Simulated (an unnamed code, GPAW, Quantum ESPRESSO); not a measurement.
# Angle-resolved view of monolayer T-HfTe2, part 6 of 7

Wanted: the bands by layer, the work function or ionisation potential, and valence spectra of monolayer T-HfTe2.

What experiments report for this system:
- Band energy, lower Te 5p valence band against Fermi level: -0.57 eV (ARPES; single layer grown by MBE on HOPG; 10 K; Measured in the low-temperature CDW state, relative to the Fermi level rather than the valence band top; passing remark). “Observation of possible excitonic charge density waves and metal-insulator transitions in atomically thin semimetals”, 2024, arxiv:2401.13886.

unnamed code, Quantum ESPRESSO 7.5 and GPAW 26.7.0; DFT, PBEsol, plane-wave PAW, default files, scalar-relativistic (the session's first sound run).

So far, work function, upper face (eV): step 3 (relaxing the atoms, PBEsol) 4.76; step 4 (bands by layer, PBEsol) 4.76; step 5 (with spin–orbit coupling, PBEsol spin-orbit) 4.72; step 7 (Quantum ESPRESSO: planar potential) 4.75.

## (9) Quantum ESPRESSO: bands

Level of this step: DFT, PBEsol, plane waves, ultrasoft GBRV pseudopotentials, scalar-relativistic (Quantum ESPRESSO).

The bands are solved at chosen points on the fixed potential, and their plane-wave coefficients give each state's share by layer.

bands.in reads:

```
&control
  calculation = 'bands'
  prefix = 'pes'
  outdir = './tmp'
  pseudo_dir = './pp'
  verbosity = 'high'
/
&system
  ibrav = 0
  nat = 3
  ntyp = 2
  ecutwfc = 40.0
  ecutrho = 200.0
  occupations = 'smearing'
  nbnd = 20
  smearing = 'fd'
  degauss = 0.00367
/
&electrons
  conv_thr = 3e-09
  mixing_beta = 0.3
  electron_maxstep = 120
  mixing_mode = 'local-TF'
  diago_full_acc = .true.
/
ATOMIC_SPECIES
Te 127.6000 te_pbesol_v1.uspp.F.UPF
Hf 178.4900 hf_pbesol_v1.uspp.F.UPF
CELL_PARAMETERS angstrom
 3.821093672 0.000000000 0.000000000
 -1.910546836 3.309164190 -0.000000000
 0.000000000 -0.000000000 18.478215738
ATOMIC_POSITIONS crystal
Te 0.333333333 0.666666667 0.597467063
Hf -0.000000000 0.000000000 0.500000000
Te 0.666666667 0.333333333 0.402532937
K_POINTS crystal
48
 0.33333333 0.33333333 0.00000000 1
 0.31666667 0.31666667 0.00000000 1
 0.30000000 0.30000000 0.00000000 1
 0.28333333 0.28333333 0.00000000 1
 0.26666667 0.26666667 0.00000000 1
 0.25000000 0.25000000 0.00000000 1
 ! [... 40 more points ...]
 0.36666667 0.26666667 0.00000000 1
 0.35000000 0.30000000 0.00000000 1
```

Started as:

```sh
$ OMP_NUM_THREADS=1 mpirun -n 4 pw.x -nk 4 -in bands.in > bands.out
```

Output:

```text
[banner, memory and clock lines left out]
Program PWSCF v.7.5 starts

          URL

     Atomic positions and unit cell read from directory:
     ./tmp/pes.save/

     Message from routine setup:
     using ibrav=0 with symmetry is DISCOURAGED, use correct ibrav instead

     G-vector sticks info

     bravais-lattice index     =            0
     lattice parameter (alat)  =       7.2208  a.u.
     unit-cell volume          =    1576.7493 (a.u.)^3
     number of atoms/cell      =            3
     number of atomic types    =            2
     number of electrons       =        24.00
     number of Kohn-Sham states=           20
     kinetic-energy cutoff     =      40.0000  Ry
     charge density cutoff     =     200.0000  Ry
     Exchange-correlation= SLA  PW   PSX  PSC
                           (   1   4  10   8   0   0   0)

     celldm(1)=   7.220821  celldm(2)=   0.000000  celldm(3)=   0.000000
     celldm(4)=   0.000000  celldm(5)=   0.000000  celldm(6)=   0.000000

     crystal axes: (cart. coord. in units of alat)
               a(1) = (   1.000000   0.000000   0.000000 )
               a(2) = (  -0.500000   0.866025  -0.000000 )
               a(3) = (   0.000000  -0.000000   4.835845 )

     reciprocal axes: (cart. coord. in units 2 pi/alat)
               b(1) = (  1.000000  0.577350  0.000000 )
               b(2) = ( -0.000000  1.154701  0.000000 )
               b(3) = ( -0.000000  0.000000  0.206789 )

     PseudoPot. # 1 for Te read from file:
     ./pp/te_pbesol_v1.uspp.F.UPF
     Pseudo is Ultrasoft + core correction, Zval =  6.0
     Generated by new atomic code, or converted to UPF format
     Using radial grid of  891 points,  5 beta functions with:
                l(1) =   0
                l(2) =   0
                l(3) =   1
                l(4) =   1
                l(5) =   2
     Q(r) pseudized with  6 coefficients,  rinner =    1.800   1.800   1.800
                                                       1.800   1.800

     PseudoPot. # 2 for Hf read from file:
     ./pp/hf_pbesol_v1.uspp.F.UPF
     Pseudo is Ultrasoft + core correction, Zval = 12.0
     Generated by new atomic code, or converted to UPF format
     Using radial grid of  921 points,  8 beta functions with:
                l(1) =   0
                l(2) =   0
                l(3) =   0
                l(4) =   1
                l(5) =   1
                l(6) =   2
                l(7) =   2
                l(8) =   3
     Q(r) pseudized with  6 coefficients,  rinner =    1.200   1.200   1.200
                                                       1.200   1.200   1.200
                                                       1.200

     atomic species   valence    mass     pseudopotential
     Te                6.00   127.60000     Te( 1.00)
     Hf               12.00   178.49000     Hf( 1.00)

     12 Sym. Ops., with inversion, found

                                    s                        frac. trans.

      isym =  1     identity

 cryst.   s( 1) = (     1          0          0      )
                  (     0          1          0      )
                  (     0          0          1      )

 cart.    s( 1) = (  1.0000000 -0.0000000  0.0000000 )
                  (  0.0000000  1.0000000  0.0000000 )
                  (  0.0000000  0.0000000  1.0000000 )

      isym =  2     180 deg rotation - cart. axis [1,0,0]

 cryst.   s( 2) = (     1          0          0      )
                  (    -1         -1          0      )
                  (     0          0         -1      )

 cart.    s( 2) = (  1.0000000  0.0000000  0.0000000 )
                  (  0.0000000 -1.0000000  0.0000000 )
                  (  0.0000000  0.0000000 -1.0000000 )

      isym =  3     120 deg rotation - cryst. axis [0,0,1]

 cryst.   s( 3) = (     0          1          0      )
                  (    -1         -1          0      )
                  (     0          0          1      )

 cart.    s( 3) = ( -0.5000000 -0.8660254  0.0000000 )
                  (  0.8660254 -0.5000000  0.0000000 )
                  (  0.0000000  0.0000000  1.0000000 )

      isym =  4     120 deg rotation - cryst. axis [0,0,-1]

 cryst.   s( 4) = (    -1         -1          0      )
                  (     1          0          0      )
                  (     0          0          1      )

 cart.    s( 4) = ( -0.5000000  0.8660254  0.0000000 )
                  ( -0.8660254 -0.5000000  0.0000000 )
                  (  0.0000000  0.0000000  1.0000000 )

      isym =  5     180 deg rotation - cryst. axis [0,1,0]

 cryst.   s( 5) = (    -1         -1          0      )
[...]
cart.    s( 5) = ( -0.5000000 -0.8660254  0.0000000 )
[...]
isym =  6     180 deg rotation - cryst. axis [1,1,0]

 cryst.   s( 6) = (     0          1          0      )
[...]
cart.    s( 6) = ( -0.5000000  0.8660254  0.0000000 )
[...]
isym =  7     inversion

 cryst.   s( 7) = (    -1          0          0      )
[...]
cart.    s( 7) = ( -1.0000000  0.0000000  0.0000000 )
[...]
isym =  8     inv. 180 deg rotation - cart. axis [1,0,0]

 cryst.   s( 8) = (    -1          0          0      )
[...]
cart.    s( 8) = ( -1.0000000 -0.0000000  0.0000000 )
[...]
isym =  9     inv. 120 deg rotation - cryst. axis [0,0,1]

 cryst.   s( 9) = (     0         -1          0      )
[...]
cart.    s( 9) = (  0.5000000  0.8660254  0.0000000 )
[...]
isym = 10     inv. 120 deg rotation - cryst. axis [0,0,-1]

 cryst.   s(10) = (     1          1          0      )
[...]
cart.    s(10) = (  0.5000000 -0.8660254  0.0000000 )
[...]
isym = 11     inv. 180 deg rotation - cryst. axis [0,1,0]

 cryst.   s(11) = (     1          1          0      )
                  (     0         -1          0      )
                  (     0          0          1      )

 cart.    s(11) = (  0.5000000  0.8660254  0.0000000 )
                  (  0.8660254 -0.5000000  0.0000000 )
                  (  0.0000000  0.0000000  1.0000000 )

      isym = 12     inv. 180 deg rotation - cryst. axis [1,1,0]

 cryst.   s(12) = (     0         -1          0      )
                  (    -1          0          0      )
                  (     0          0          1      )

 cart.    s(12) = (  0.5000000 -0.8660254  0.0000000 )
                  ( -0.8660254 -0.5000000  0.0000000 )
                  (  0.0000000  0.0000000  1.0000000 )

   Cartesian axes

     site n.     atom                  positions (alat units)
[...]
k(    8) = (   0.2166667   0.3752777   0.0000000), wk =   0.0416667
        k(    9) = (   0.2000000   0.3464102   0.0000000), wk =   0.0416667
        k(   10) = (   0.1833333   0.3175426   0.0000000), wk =   0.0416667
        k(   11) = (   0.1666667   0.2886751   0.0000000), wk =   0.0416667
        k(   12) = (   0.1500000   0.2598076   0.0000000), wk =   0.0416667
        k(   13) = (   0.1333333   0.2309401   0.0000000), wk =   0.0416667
        k(   14) = (   0.1166667   0.2020726   0.0000000), wk =   0.0416667
        k(   15) = (   0.1000000   0.1732051   0.0000000), wk =   0.0416667
        k(   16) = (   0.0833333   0.1443376   0.0000000), wk =   0.0416667
[...]
cryst. coord.
[...]
k(   41) = (   0.4666667   0.0666667   0.0000000), wk =   0.0416667
        k(   42) = (   0.4500000   0.1000000   0.0000000), wk =   0.0416667
        k(   43) = (   0.4333333   0.1333333   0.0000000), wk =   0.0416667
        k(   44) = (   0.4166667   0.1666667   0.0000000), wk =   0.0416667
        k(   45) = (   0.4000000   0.2000000   0.0000000), wk =   0.0416667
        k(   46) = (   0.3833333   0.2333333   0.0000000), wk =   0.0416667
        k(   47) = (   0.3666667   0.2666667   0.0000000), wk =   0.0416667
        k(   48) = (   0.3500000   0.3000000   0.0000000), wk =   0.0416667

     Dense  grid:    75337 G-vectors     FFT dimensions: (  36,  36, 160)

     Smooth grid:    54051 G-vectors     FFT dimensions: (  30,  30, 144)

     Check: negative core charge=   -0.000010

     The potential is recalculated from file :
     ./tmp/pes.save/charge-density

     negative rho (up, down):  1.126E-01 0.000E+00
     Starting wfcs are   21 randomized atomic wfcs

     Band Structure Calculation
     Davidson diagonalization with overlap

     Computing kpt #:     1  of    12 on this pool

     Computing kpt #:     2  of    12 on this pool

     Computing kpt #:     3  of    12 on this pool

     Computing kpt #:     4  of    12 on this pool

     Computing kpt #:     5  of    12 on this pool

     Computing kpt #:     6  of    12 on this pool

     Computing kpt #:     7  of    12 on this pool

     Computing kpt #:     8  of    12 on this pool

     Computing kpt #:     9  of    12 on this pool

     Computing kpt #:    10  of    12 on this pool

     Computing kpt #:    11  of    12 on this pool

     Computing kpt #:    12  of    12 on this pool

     ethr =  1.25E-11,  avg # of iterations = 56.6

     End of band structure calculation

          k = 0.3333 0.5774 0.0000 (  6783 PWs)   bands (ev):

   -62.4542 -31.1488 -31.1488 -31.0653 -10.3442 -10.3442  -4.2401  -3.7127
    -3.7127  -2.5698  -2.1440  -2.1440   2.0331   2.2777   2.2777   4.2355
     4.2355   4.8905   7.0006   7.0006

          k = 0.3167 0.5485 0.0000 (  6765 PWs)   bands (ev):

   -62.4542 -31.1537 -31.1432 -31.0653 -10.3596 -10.3418  -4.2875  -3.7228
    -3.6231  -2.5662  -2.1528  -2.1291   1.9728   2.1652   2.4710   4.0075
     4.4457   4.9222   6.7443   6.9123

          k = 0.3000 0.5196 0.0000 (  6757 PWs)   bands (ev):

   -62.4542 -31.1576 -31.1375 -31.0656 -10.3814 -10.3621  -4.3587  -3.7319
    -3.4426  -2.5543  -2.1948  -2.0734   1.8963   2.0648   2.7026   3.7712
     4.6624   4.9836   6.4751   6.7706

          k = 0.2833 0.4907 0.0000 (  6757 PWs)   bands (ev):

   -62.4543 -31.1601 -31.1318 -31.0662 -10.4099 -10.4074  -4.3952  -3.7360
    -3.2291  -2.5280  -2.2719  -1.9831   1.8345   1.9761   2.9173   3.5659
     4.8664   5.0551   6.2411   6.5937

          k = 0.2667 0.4619 0.0000 (  6727 PWs)   bands (ev):

   -62.4544 -31.1612 -31.1261 -31.0669 -10.4783 -10.4450  -4.3803  -3.7313
    -3.0027  -2.4807  -2.3818  -1.8667   1.7796   1.8986   3.0708   3.4305
     5.0209   5.1368   6.0743   6.3927

          k = 0.2500 0.4330 0.0000 (  6751 PWs)   bands (ev):

   -62.4546 -31.1608 -31.1205 -31.0680 -10.5732 -10.4864  -4.3114  -3.7147
    -2.7729  -2.5179  -2.4085  -1.7316   1.7163   1.8315   3.1117   3.4041
     5.0684   5.2372   6.0179   6.1627

          k = 0.2333 0.4041 0.0000 (  6737 PWs)   bands (ev):

   -62.4547 -31.1587 -31.1151 -31.0692 -10.6886 -10.5334  -4.1926  -3.6836
    -2.6715  -2.5459  -2.3095  -1.5840   1.6335   1.7751   3.1032   3.4089
     4.9903   5.3619   5.9162   6.0579

          k = 0.2167 0.3753 0.0000 (  6725 PWs)   bands (ev):

   -62.4549 -31.1550 -31.1099 -31.0708 -10.8198 -10.5851  -4.0349  -3.6357
    -2.8258  -2.3302  -2.1843  -1.4296   1.5316   1.7303   3.1154   3.3676
     4.8371   5.4568   5.7307   6.0791

          k = 0.2000 0.3464 0.0000 (  6715 PWs)   bands (ev):

[...]
4.6533   5.3154   5.8159   5.9843

          k = 0.1833 0.3175 0.0000 (  6737 PWs)   bands (ev):

[...]
4.4588   5.0900   5.7966   6.0094

          k = 0.1667 0.2887 0.0000 (  6723 PWs)   bands (ev):

[...]
4.2634   4.8687   5.5728   5.9554

          k = 0.1500 0.2598 0.0000 (  6723 PWs)   bands (ev):

[...]
4.0755   4.6624   5.3441   5.7718

          k = 0.1333 0.2309 0.0000 (  6719 PWs)   bands (ev):

[...]
3.9064   4.4739   5.1254   5.5931

          k = 0.1167 0.2021 0.0000 (  6735 PWs)   bands (ev):

[...]
3.8793   4.3048   4.9245   5.4217

          k = 0.1000 0.1732 0.0000 (  6753 PWs)   bands (ev):

[...]
4.0257   4.1597   4.7458   5.2567

          k = 0.0833 0.1443 0.0000 (  6757 PWs)   bands (ev):

[...]
4.0099   4.1879   4.5915   5.0958

[...]
k = 0.4667 0.3464 0.0000 (  6732 PWs)   bands (ev):

[...]
4.2915   4.6596   5.8055   6.1349

          k = 0.4500 0.3753 0.0000 (  6744 PWs)   bands (ev):

[...]
4.0809   4.8449   5.8833   6.5137

          k = 0.4333 0.4041 0.0000 (  6736 PWs)   bands (ev):

[...]
3.8891   5.0966   5.9434   6.8469

          k = 0.4167 0.4330 0.0000 (  6746 PWs)   bands (ev):

[...]
4.0268   5.3842   5.8955   6.7548

          k = 0.4000 0.4619 0.0000 (  6732 PWs)   bands (ev):

   -62.4543 -31.1681 -31.1230 -31.0662 -10.4900 -10.3314  -4.7269  -3.7247
    -2.8449  -2.4477  -2.2560  -1.9168   1.2584   2.7629   2.7832   3.7230
     4.1727   5.6940   5.6978   6.8001

          k = 0.3833 0.4907 0.0000 (  6742 PWs)   bands (ev):

   -62.4543 -31.1638 -31.1297 -31.0658 -10.4429 -10.3292  -4.5861  -3.7111
    -3.1360  -2.5076  -2.2387  -1.9927   1.4749   2.5985   2.6651   3.7706
     4.2956   5.4270   6.0176   6.9014

          k = 0.3667 0.5196 0.0000 (  6758 PWs)   bands (ev):

   -62.4542 -31.1591 -31.1364 -31.0655 -10.3997 -10.3299  -4.4375  -3.7045
    -3.4128  -2.5462  -2.1983  -2.0643   1.6951   2.4361   2.5332   3.8844
     4.3792   5.1554   6.3492   6.9873

          k = 0.3500 0.5485 0.0000 (  6761 PWs)   bands (ev):

   -62.4542 -31.1541 -31.1428 -31.0654 -10.3651 -10.3346  -4.3022  -3.7055
    -3.6285  -2.5650  -2.1623  -2.1191   1.9108   2.2966   2.4015   4.0444
     4.3783   4.9529   6.6848   7.0251

     XML data file, pseudopotentials, collected wavefunctions

```

A(k,E), total over k along the path and E. Zero: Fermi level.

Ten even steps from '_' (0.01 eV⁻¹) to '@' (4.20 eV⁻¹), each cell a mean:
```
%%++--::........====..______..==++==--..______________..--%%
::--++****====----==**==::--**==::..__________________..--::
______..::----------==##@@%%--::..__________________::::____
______________......::++@@**------::..____________::::______
__________________..--==::====::..::----::......::..________
________________..--==..__..------......::------..__________
____________..::----::______::::::--------------..__________
________..::----++**--::....--++====--::........--..________
____..::--::==++++====**##**====++--==++==--::::--==....____
++++==----**==::--::--++==++--::----::--==++****++****++++++
****####**::..--..::--..____::--..::..__....::----++####****
::::--====----::--..__________..--::--------::::::::::==::::
::----..::====--..________________::====::....____....::--::
**++==--==++==::..________________::--------------------==**
==------::..__..--::..______..::--::..::::..__________..--==
__....____________..::------::..________..--..____..::--::__
__________________________________________..------::..______
____________________________________________________________
____________________________________________________________
____________________________________________________________
____________________________________________________________
____________________________________________________________
```
Columns: k along the path (Å⁻¹) from 0 to 2.59; rows upwards: E (eV) from -7.7 to 2.24.

Peaks of A(k,E) at the labelled points: for each region the eleven nearest the zero at most, each over 6 % of that point's highest, and the highest may be left out; weight and spread sum the levels within three half widths or 0.3 eV, so near peaks share levels. Peaks of the spectral function, the first 40 of 43 rows:

```
point  weight on  E (eV)  A (1/eV)  weight near the peak  rms spread of levels (eV)
    K      total   -4.32     2.482                     1                          0
    K      total    -3.8     4.475                     2                          0
    K      total   -2.66     2.689                     3                      0.201
    K      total   -2.24     4.537                     3                      0.201
    K      total    2.18     4.848                     3                      0.115
    K        top   -4.32     0.739                   0.3                          0
    K        top    -3.8     1.275                 0.568                          0
    K        top   -2.66     0.993                 0.924                      0.211
    K        top   -2.24     1.228                 0.924                      0.211
    K        top    2.18     0.713                 0.371                      0.084
    K     middle   -4.32     0.299                 0.114                          0
    K     middle    -3.8      0.67                 0.301                          0
    K     middle   -2.24     1.094                 0.544                      0.108
    K     middle    2.18     2.382                 1.571                       0.12
    Γ      total   -4.76     2.143                     1                          0
    Γ      total   -1.76     5.554                     3                      0.063
    Γ      total    0.76     5.749                     5                       0.18
    Γ      total    1.12     5.517                     5                       0.18
    Γ        top   -4.76     0.511                 0.239                          0
    Γ        top   -1.72     1.169                 0.656                      0.067
    Γ        top    0.74     1.839                 1.103                      0.138
    Γ     middle   -4.76     0.779                 0.364                          0
    Γ     middle   -1.78     1.652                 0.813                      0.042
    Γ     middle    1.14     2.295                 1.308                      0.116
    M      total   -5.24      2.17                     1                          0
    M      total    -3.9      2.22                     1                          0
    M      total   -2.74      2.35                     1                          0
    M      total   -2.02     3.211                     2                      0.094
    M      total   -1.94     3.196                     2                      0.094
    M      total   -0.78     2.314                     1                          0
    M      total    -0.1     2.268                     1                          0
    M        top   -5.24     0.603                 0.277                          0
    M        top    -3.9     0.782                 0.357                          0
    M        top   -2.74     0.588                 0.247                          0
    M        top   -1.92     0.885                 0.543                      0.094
    M        top   -0.78     0.777                 0.347                          0
    M        top    -0.1     0.408                 0.171                          0
    M     middle   -5.24     0.354                 0.163                          0
    M     middle    -3.9      0.21                 0.089                          0
    M     middle   -2.74     0.669                 0.298                          0
```

Levels are drawn here with a half width of 0.15 eV, so heights of A(k,E) don't compare between steps with other widths.

(Part 6 of 7 ends here.)

[Logs are printed without paths, hosts, clocks, repeated set-up lines and the standing remarks that a program may print on its own settings, such as how far it seeks lower states.]

[Hosts, paths, dates, database ids (printed as entryN), source tags and the programs' standing remarks are cut or masked in the printed files.]

[Maps of the electrostatic potential energy from the unnamed code leave out the sawtooth potential of an applied field or a dipole correction, so their vacuum need not be flat; work functions include it.]
